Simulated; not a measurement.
## CdS (Greenockite): G0W0 levels on several kinds of atomic data

How far do the atomic datasets move the G0W0 levels of CdS (Greenockite)?

Program: an electronic-structure code. Level of theory: G0W0 on PBE, plane waves, several kinds of atomic data. Results are calculated unless marked as measured.

**1. Starting point**

Symmetry: P6_3mc, No. 186, hexagonal system. The conventional cell has a = 4.137 Å, b = 4.137 Å, c = 6.714 Å, α = 90.00°, β = 90.00°, γ = 120.00°. Nearest to Cd lie 4 S at 2.52 to 2.53 Å. Nearest to S lie 4 Cd at 2.52 to 2.53 Å. Farther neighbours and most contacts between anions are not listed.

The cell and positions come from the Crystallography Open Database and are kept as given unless a step says otherwise.

**2. PAW set soft_1 data**

Now the one-shot GW correction: screening in the RPA, then the self-energy of the levels asked for. This step takes PAW set soft_1 files.

This step: G0W0 on PBE, plane waves, PAW; PAW set soft_1.

input.yaml reads:

```yaml
crystal:
  lattice:
    - [4.137, 0.0, 0.0]
    - [-2.0685, 3.5827470955, 0.0]
    - [0.0, 0.0, 6.7144]
  atoms:
    - { symbol: Cd, position: [0.6666666667, 0.3333333333, 0.0] }
    - { symbol: Cd, position: [0.3333333333, 0.6666666667, 0.5] }
    - { symbol: S, position: [0.6666666667, 0.3333333333, 0.375] }
    - { symbol: S, position: [0.3333333333, 0.6666666667, 0.875] }
kpoints:
  mp_grid: { grid: [6, 6, 2] }
hamiltonian:
  xc: pbe
  pseudopotentials: { kind: paw, paw: { folder: soft_1 } }
scf:
  occupations: { method: fixed }
gw:
  n_empty_bands: 415
  ecut_chi: 150.0
  qp_bands: [v6, c3]
  qp_kpoints: [[0, 0, 0]]
  screening: { model: contour_deformation }
```

Run with:

```bash
dft run input.yaml --threads 3 --pin off --max-ram 92160MiB --backend cuda --events-out ev --progress --plain --runs-dir out --devices 1 --max-vram 13GiB
```

Numbers of over 12 decimals in the logs are rounded to 6 here.

The log of the run:

```text
GPUs: using 1 of 1 available (devices: 1).
Engine: dft, x86_64-unknown-linux-gnu
Pseudopotentials: kind: paw
Pseudopotential: Cd, paw, valence charge 20, recommended cutoff 420 eV (normal), soft_1/Cd.paw
Pseudopotential: S, paw, valence charge 6, recommended cutoff 420 eV (normal), soft_1/S.paw
Functional definition: PBE
  parameter kappa = 0.804
  parameter beta = 0.066725
  exchange = pbe_x(kappa = kappa, mu = beta*pi^2/3)
  correlation = pbe_c(beta = beta)
device memory: the entry about to start is reckoned to put 0.9 GiB on a device that reports 53.3 GiB free (of which the cap on the GPU budget leaves the run 13.0 GiB)
GPU FFT provider: cuFFT
GPU libraries: cuBLAS 13.8.2, cuFFT 12.4.0, cuSOLVER 12.3.4
Crystal: 4 atoms, lattice volume = 99.520 Å³
Basis set: ecut = 420 eV, 1943 PW (Γ)
Bands: 32, of which v1, the nominal top of the filled ones, is band 26 counted from 1 (25 counted from 0)
Symmetry: 12 space group operations
Space group: P63mc (ITA 186), of the structure as read, at distance tolerance 4.6e-5 Å
k-points: 14 of 72
Non-local potential: Cd, projectors of the file, l = 0: 3, l = 1: 2, l = 2: 2, l = 3: 1
Non-local potential: S, projectors of the file, l = 0: 2, l = 1: 2, l = 2: 1
PAW form: soft (Blöchl's): semilocal exchange-correlation on the pseudo side does not see the compensation charge
PAW one-centre angular grid: Cd, 590 points (default); XC on 64 Gauss nodes
PAW one-centre angular grid: S, 110 points (default); XC on 64 Gauss nodes
Initial density: superposition of atomic densities (chi_scale 0.1, normalization cell, long waves kept (reshape's long-wave potential 0.00 eV rms))
Initial wavefunctions: pseudopotential atomic-orbital guess
GPU buffer pool allocated for 40500 grid points (all kernels)
GPU transforms: local potential and band sums: pruned to the plane-wave sphere, on 27×27×45
Functional: x = pbe(κ = 0.804, μ = 0.219515), c = pbe(β = 0.066725)
SCF iter   1: F=—  HF=-18315.915873 eV  |F-HF|=—  |Δ(HF+E_count)|=         —  Δρ=2.85e-2  dr2=7.09e-1  ethr=3.10e-3  ⟨swp⟩=4.9  Hψ=1574  notcnv=0  defer=54
preconditioner: auto → Resta (q_TF=auto, 2.449 Å⁻¹)  ε∞=4.5  [insulator: Δε(μ)=1.431 eV  Ē_g=11.908 eV  n_scr=22 (ndim 8)  ℏωp=22.3 eV  f_vac=0.073  ε∞_Penn≈4.5]
SCF iter   2: F=—  HF=-18315.768463 eV  |F-HF|=—  |Δ(HF+E_count)|=   1.47e-1  Δρ=1.38e-2  dr2=1.66e-1  ethr=1.36e-3  ⟨swp⟩=2.9  Hψ=817  notcnv=0  defer=55
SCF iter   3: F=—  HF=-18315.759004 eV  |F-HF|=—  |Δ(HF+E_count)|=   9.46e-3  Δρ=4.64e-3  dr2=2.01e-2  ethr=3.20e-4  ⟨swp⟩=2.0  Hψ=523  notcnv=0  defer=55
SCF iter   4: F=—  HF=-18315.761731 eV  |F-HF|=—  |Δ(HF+E_count)|=   2.73e-3  Δρ=1.05e-3  dr2=1.51e-3  ethr=3.86e-5  ⟨swp⟩=2.0  Hψ=660  notcnv=0  defer=55
SCF iter   5: F=—  HF=-18315.763367 eV  |F-HF|=—  |Δ(HF+E_count)|=   1.64e-3  Δρ=4.19e-4  dr2=2.30e-4  ethr=2.91e-6  ⟨swp⟩=2.8  Hψ=700  notcnv=0  defer=55
SCF iter   6: F=—  HF=-18315.763892 eV  |F-HF|=—  |Δ(HF+E_count)|=   5.25e-4  Δρ=7.43e-5  dr2=5.93e-6  ethr=4.41e-7  ⟨swp⟩=2.1  Hψ=698  notcnv=0  defer=55
SCF iter   7: F=—  HF=-18315.763916 eV  |F-HF|=—  |Δ(HF+E_count)|=   2.38e-5  Δρ=1.47e-5  dr2=2.82e-7  ethr=1.14e-8  ⟨swp⟩=2.0  Hψ=706  notcnv=0  defer=46
SCF iter   8: F=-18315.763917 eV  HF=-18315.763917 eV  |F-HF|=4.03e-8  |Δ(HF+E_count)|=   8.64e-7  Δρ=3.88e-6  dr2=2.03e-8  ethr=1.92e-10  ⟨swp⟩=10.1  Hψ=2073  notcnv=0
SCF 1 converged in 8 iterations: F = -18315.763917 eV  dr2 = 2.03e-8
[...]
device memory: the entry about to start is reckoned to put 1.0 GiB on a device that reports 53.2 GiB free (of which the cap on the GPU budget leaves the run 13.0 GiB)
NSCF: frozen V_eff on 14 k-points, pencils in batches of 32, up to order 128
[...]
device memory: the entry about to start is reckoned to put 6.1 GiB on a device that reports 52.7 GiB free (of which the cap on the GPU budget leaves the run 13.0 GiB)
NSCF: frozen V_eff on 14 k-points
G₀W₀ screening: q 1/14
[... further progress lines ...]
SCF converged after 8 iterations
Free energy (F): -18315.763917 eV
Harris-Foulkes:  -18315.763917 eV  (|F-HF|=4.03e-8)
Internal energy: -18315.763917 eV  (E = F + TS)
E sigma→0 (E₀):  -18315.763917 eV
Fermi energy:    6.865973 eV
--- Per-component energies (eV) ---
  E_band       = -1014.991199
  E_kinetic    = 1092.667976
  E_local      = -8096.629183  (includes V_loc(G=0)·N_el)
  E_nonlocal   = 309.116906
  E_hartree    = 3685.328154
  E_xc         = -491.557797
  E_vxc        = -558.334656  (∫ρ·V_xc dr)
  E_paw        = -9414.994892  (= ΣΔE_a)
  E_vpaw       = -1132.465749  (= ΣTr[D̂ρ^β])
  E_aug_tail   = 0.000705  (compensation charges beyond the density's cutoff)
  E_ewald      = -5399.695785
  E_smearing   = -0.000000  (= −TS)
  E_closure    = 0.000000  (closes the sum)
  Σ components = -18315.763917   (vs F -18315.763917, Δ=0.00e0)
--- Band table (eV; the first three rows and the last of 14) ---
  k-point 0: bands = [... 22 lower, 6.0964, 6.8241, 6.8660, 6.8660, 8.0842, 9.6681, 13.3254, 13.3254, ... 2 higher]
  k-point 1: bands = [... 22 lower, 6.4675, 6.4675, 6.4675, 6.4675, 9.7277, 9.7277, 13.0511, 13.0511, ... 2 higher]
  k-point 2: bands = [... 22 lower, 5.6731, 5.7819, 6.6199, 6.6817, 9.2227, 10.5244, 12.6148, 13.6769, ... 2 higher]
  k-point 13: bands = [... 22 lower, 4.4516, 4.4516, 5.7458, 5.7458, 11.2754, 11.2754, 12.9577, 12.9577, ... 2 higher]
--- G₀W₀: contour deformation, 7 samples at zero and on the imaginary axis and 2 off it, 72 q-points, 415 empty bands' worth ---
  eigenvalues of the whole cell's RPA ε∞ on this k-mesh (on a slab, of 1 + 4πα/V) = 6.9852, 6.9852, 7.1412; static W/v taken at q = 0 is 0.141394
  bands read: the sum over 441 bands ends inside a degenerate multiplet in 8 slots, whose members it reads at an even weight; the widest, k=0: bands 441 to 442 (counted from 1) at 1/2 each
    ik  band        ε_KS         Σx   Σc(E_QP)       V_xc       Z   E_QP_lin       E_QP  E_QP is
     0    21      2.4819   -16.9877     3.4228   -12.7643  0.6701     1.6344     1.6814  root
     0    22      6.0964   -19.8072     2.2962   -16.7388  0.7386     5.2951     5.3243  root
     0    23      6.0964   -19.8072     2.2962   -16.7388  0.7386     5.2951     5.3243  root
     0    24      6.8241   -20.8023     2.1732   -17.9058  0.7423     6.0774     6.1008  root
     0    25      6.8660   -20.8325     2.0562   -18.0764  0.7440     6.1451     6.1661  root
     0    26      6.8660   -20.8325     2.0562   -18.0764  0.7440     6.1451     6.1661  root
     0    27      8.0842    -8.7160    -3.6532   -12.4571  0.7852     8.1724     8.1721  root
     0    28      9.6681    -8.2001    -4.0046   -12.4444  0.7823     9.9095     9.9079  root
     0    29     13.3254    -6.5099    -4.4631   -11.2937  0.7674    13.6500    13.6462  root
```

Run time: 28 s. Hardware: 1 × NVIDIA H100 80GB HBM3 (shared by 6 runs) with 3 threads of AMD EPYC 7R13 (Zen 3), shared host; peak memory 1.4 GiB.

Reading the cycles: dr2 is the Hartree energy of the density residual (eV), the measure of convergence; HF is the Harris–Foulkes estimate of the energy, which meets the free energy F at convergence.

This step gave:

```
bands summed                                 : 441
RPA ε∞ on this mesh (eigenvalues)            : 6.985, 6.985, 7.141
plane waves in the screening matrix          : 391
q-points in the mesh                         : 72
least direct G0W0 gap on the computed points : 2.006 eV
```

**3. Hard PAW data**

This step: G0W0 on PBE, plane waves, PAW.

input.yaml: that of step 2 with these lines changed.

```diff
@@ -14,3 +14,3 @@
   xc: pbe
-  pseudopotentials: { kind: paw, paw: { folder: soft_1 } }
+  pseudopotentials: { kind: paw, source: dft }
 scf:
```

The log of the run:

```text
GPUs: using 1 of 1 available (devices: 1).
[...]
GPU FFT provider: cuFFT
GPU libraries: cuBLAS 13.8.2, cuFFT 12.4.0, cuSOLVER 12.3.4
Crystal: 4 atoms, lattice volume = 99.520 Å³
Basis set: ecut = 520 eV, 2719 PW (Γ)
Bands: 32, of which v1, the nominal top of the filled ones, is band 26 counted from 1 (25 counted from 0)
[... 1 set-up line left out ...]
[...]
k-points: 14 of 72
[...]
GPU buffer pool allocated for 77760 grid points (all kernels)
[...]
SCF iter   1: F=—  HF=-18318.596726 eV  |F-HF|=—  |Δ(HF+E_count)|=         —  Δρ=3.14e-2  dr2=7.59e-1  ethr=3.10e-3  ⟨swp⟩=5.2  Hψ=1613  notcnv=0  defer=53
[...]
SCF iter   8: F=-18318.431937 eV  HF=-18318.431937 eV  |F-HF|=7.35e-8  |Δ(HF+E_count)|=   1.33e-6  Δρ=7.96e-6  dr2=5.55e-8  ethr=1.92e-10  ⟨swp⟩=10.4  Hψ=2134  notcnv=0
SCF 1 converged in 8 iterations: F = -18318.431937 eV  dr2 = 5.55e-8
[...]
NSCF: frozen V_eff on 14 k-points, pencils in batches of 32, up to order 128
[...]
NSCF: frozen V_eff on 14 k-points
G₀W₀ screening: q 1/14
[... further progress lines ...]
SCF converged after 8 iterations
Free energy (F): -18318.431937 eV
[...]
Internal energy: -18318.431937 eV  (E = F + TS)
E sigma→0 (E₀):  -18318.431937 eV
Fermi energy:    6.834450 eV
[...]
--- Band table (eV; the first three rows and the last of 14) ---
  k-point 0: bands = [... 22 lower, 6.0655, 6.7926, 6.8344, 6.8344, 8.0530, 9.6376, 13.2972, 13.2972, ... 2 higher]
  k-point 1: bands = [... 22 lower, 6.4363, 6.4363, 6.4363, 6.4363, 9.6971, 9.6971, 13.0208, 13.0208, ... 2 higher]
  k-point 2: bands = [... 22 lower, 5.6418, 5.7511, 6.5885, 6.6504, 9.1916, 10.4940, 12.5854, 13.6476, ... 2 higher]
  k-point 13: bands = [... 22 lower, 4.4213, 4.4213, 5.7151, 5.7151, 11.2453, 11.2453, 12.9271, 12.9271, ... 2 higher]
[...]
0    21      2.4518   -16.9809     3.4207   -12.7584  0.6703     1.6030     1.6501  root
     0    22      6.0655   -19.8001     2.2922   -16.7315  0.7387     5.2595     5.2891  root
     0    23      6.0655   -19.8001     2.2922   -16.7315  0.7387     5.2595     5.2891  root
     0    24      6.7926   -20.7933     2.1675   -17.8959  0.7423     6.0387     6.0628  root
     0    25      6.8344   -20.8229     2.0500   -18.0659  0.7440     6.1060     6.1275  root
     0    26      6.8344   -20.8229     2.0500   -18.0659  0.7440     6.1060     6.1275  root
     0    27      8.0530    -8.7242    -3.6575   -12.4611  0.7853     8.1325     8.1323  root
     0    28      9.6376    -8.2009    -4.0180   -12.4445  0.7824     9.8646     9.8632  root
     0    29     13.2972    -6.5342    -4.4877   -11.3286  0.7674    13.6075    13.6040  root
```

Elapsed: 44 s, on 1 × NVIDIA H100 80GB HBM3 (shared by 6 runs) with 3 threads; peak memory 1.5 GiB.

This step gave:

* bands summed: 441
* RPA ε∞ on this mesh (eigenvalues): 6.984, 6.984, 7.140
* plane waves in the screening matrix: 391
* q-points in the mesh: 72
* least direct G0W0 gap on the computed points: 2.005 eV

**4. Norm-conserving data**

This step: G0W0 on PBE, plane waves, norm-conserving pseudopotentials.

input.yaml: that of step 3 with these lines changed.

```diff
@@ -14,3 +14,3 @@
   xc: pbe
-  pseudopotentials: { kind: paw, source: dft }
+  pseudopotentials: { kind: nc }
 scf:
```

The log of the run:

```text
GPUs: using 1 of 1 available (devices: 1).
[...]
GPU FFT provider: cuFFT
GPU libraries: cuBLAS 13.8.2, cuFFT 12.4.0, cuSOLVER 12.3.4
Crystal: 4 atoms, lattice volume = 99.520 Å³
Basis set: ecut = 1071 eV, 7895 PW (Γ)
Bands: 32, of which v1, the nominal top of the filled ones, is band 26 counted from 1 (25 counted from 0)
[... 1 set-up line left out ...]
[...]
k-points: 14 of 72
[...]
0    24      6.9003   -20.7816     2.1663   -17.8912  0.7424     6.1527     6.1762  root
     0    25      6.9422   -20.8109     2.0489   -18.0609  0.7441     6.2200     6.2410  root
     0    26      6.9422   -20.8109     2.0489   -18.0609  0.7441     6.2200     6.2410  root
     0    27      8.1614    -8.7291    -3.6587   -12.4740  0.7854     8.2478     8.2476  root
     0    28      9.7476    -8.1945    -4.0198   -12.4469  0.7825     9.9818     9.9803  root
     0    29     13.4095    -6.5146    -4.4897   -11.3188  0.7674    13.7277    13.7240  root
[key lines of the parts left out:]
SCF converged after 8 iterations
Free energy (F): -10135.834661 eV
Fermi energy:    6.942154 eV
```

Run time: 30 s. Hardware: 1 × NVIDIA H100 80GB HBM3 (shared by 6 runs) with 3 threads; peak memory 2.2 GiB; 38 s of CPU time.

This step gave:

- bands summed: 441
- RPA ε∞ on this mesh (eigenvalues): 6.976, 6.976, 7.133
- plane waves in the screening matrix: 391
- least direct G0W0 gap on the computed points: 2.007 eV

**5. All-electron data**

This step: G0W0 on PBE, plane waves, all-electron datasets made for the crystal.

input.yaml: that of step 4 with these lines changed.

```diff
@@ -14,3 +14,3 @@
   xc: pbe
-  pseudopotentials: { kind: nc }
+  pseudopotentials: { kind: all_electron }
 scf:
```

The log of the run:

```text
GPUs: using 1 of 1 available (devices: 1).
[...]
GPU FFT provider: cuFFT
GPU libraries: cuBLAS 13.8.2, cuFFT 12.4.0, cuSOLVER 12.3.4
Crystal: 4 atoms, lattice volume = 99.520 Å³
Basis set: ecut = 2805 eV, 33531 PW (Γ), exchange–correlation on 144×144×240 points (8 copies of the dense FFT grid, shifted against one another)
Bands: 77, of which v1, the nominal top of the filled ones, is band 64 counted from 1 (63 counted from 0)
[...]
0    62      9.8301   -20.7891     2.1411   -17.8969  0.7431     9.0537     9.0790  root
     0    63      9.8719   -20.8184     2.0233   -18.0665  0.7448     9.1206     9.1433  root
     0    64      9.8719   -20.8184     2.0233   -18.0665  0.7448     9.1206     9.1433  root
     0    65     11.0917    -8.7167    -3.6800   -12.4590  0.7859    11.1541    11.1540  root
     0    66     12.6759    -8.1995    -4.0312   -12.4468  0.7829    12.8934    12.8921  root
     0    67     16.3341    -6.5321    -4.4914   -11.3307  0.7704    16.6451    16.6413  root
[key lines of the parts left out:]
SCF converged after 8 iterations
Free energy (F): -326198.819640 eV
Fermi energy:    9.871908 eV
```

The job ended after 2.7 min (1 × NVIDIA H100 80GB HBM3 (shared by 6 runs) with 3 threads; peak memory 5.9 GiB).

This step gave:

| Item | Value |
| --- | --- |
| bands summed | 479 |
| RPA ε∞ on this mesh (eigenvalues) | 6.981, 6.981, 7.137 |
| plane waves in the screening matrix | 391 |
| least direct G0W0 gap on the computed points | 2.011 eV |

**6. The levels at Γ**

PBE levels at Γ, in eV from the top filled level at Γ, which need not be the valence top:

| band | PAW set soft_1 | hard PAW | norm-conserving | all-electron |
| --- | --- | --- | --- | --- |
| v6 | -4.384 | -4.383 | -4.380 | -4.382 |
| v5 | -0.770 | -0.769 | -0.768 | -0.769 |
| v4 | -0.770 | -0.769 | -0.768 | -0.769 |
| v3 | -0.042 | -0.042 | -0.042 | -0.042 |
| v2 | 0.000 | 0.000 | 0.000 | 0.000 |
| v1 | 0.000 | 0.000 | 0.000 | 0.000 |
| c1 | 1.218 | 1.219 | 1.219 | 1.220 |
| c2 | 2.802 | 2.803 | 2.805 | 2.804 |
| c3 | 6.459 | 6.463 | 6.467 | 6.462 |

G0W0 levels at Γ, in eV from the top filled level at Γ, which need not be the valence top:

```
band  PAW set soft_1  hard PAW  norm-conserving  all-electron
  v6          -4.485    -4.477           -4.478        -4.464
  v5          -0.842    -0.838           -0.838        -0.836
  v4          -0.842    -0.838           -0.838        -0.836
  v3          -0.065    -0.065           -0.065        -0.064
  v2           0.000     0.000            0.000         0.000
  v1           0.000     0.000            0.000         0.000
  c1           2.006     2.005            2.007         2.011
  c2           3.742     3.736            3.739         3.749
  c3           7.480     7.476            7.483         7.498
```

Times are wall times on 1 × NVIDIA H100 80GB HBM3 (shared by 6 runs) with 3 threads of AMD EPYC 7R13 (Zen 3), shared host, good to a factor of about two.

```
           data  cutoff (eV)  plane waves  electrons     time  host memory (GiB)
 PAW set soft_1          420         1943       52.0     28 s                1.4
       hard PAW          520         2719       52.0     44 s                1.5
norm-conserving         1071         7895       52.0     30 s                2.2
   all-electron         2805        33531      128.0  2.7 min                5.9
```

**7. Outcome**

- PAW set soft_1: direct gap at Γ 2.01 eV (start 1.22 eV)
- hard PAW: direct gap at Γ 2.00 eV (start 1.22 eV)
- norm-conserving: direct gap at Γ 2.01 eV (start 1.22 eV)
- all-electron: direct gap at Γ 2.01 eV (start 1.22 eV)
- settings: 6×6×2 mesh, 415 empty bands, screening to 150 eV

What this shows: Against the all-electron run, the direct G0W0 gap at Γ differs by −0.005 eV (PAW set soft_1), −0.01 eV (hard PAW) and −0.004 eV (norm-conserving), and the starting gap by −0.002, −0.001 and −0.001 eV. The largest difference in any level is −0.02 eV, for c3 on hard PAW data. All runs share mesh, empty bands and screening cutoff, which are modest; harder data converge more slowly in bands, so part of the differences is basis error. The many-body steps are scalar-relativistic: spin-orbit coupling is not in them.

[Paths, hosts, dates, memory and timing lines, banners, echoed tables and standing remarks are left out of the program output.]

[Logs are printed without paths, hosts, clocks, repeated set-up lines and the standing remarks that a program may print on its own settings, such as how far it seeks lower states.]

[Runs of the session that timed out or met a known fault of the program may be left out.]

[Cells called generated may have been cut or substituted from an entry of the Crystallography Open Database or the Materials Project.]

[Hosts, paths, dates, database ids (printed as entryN), source tags and the programs' standing remarks are cut or masked in the printed files.]
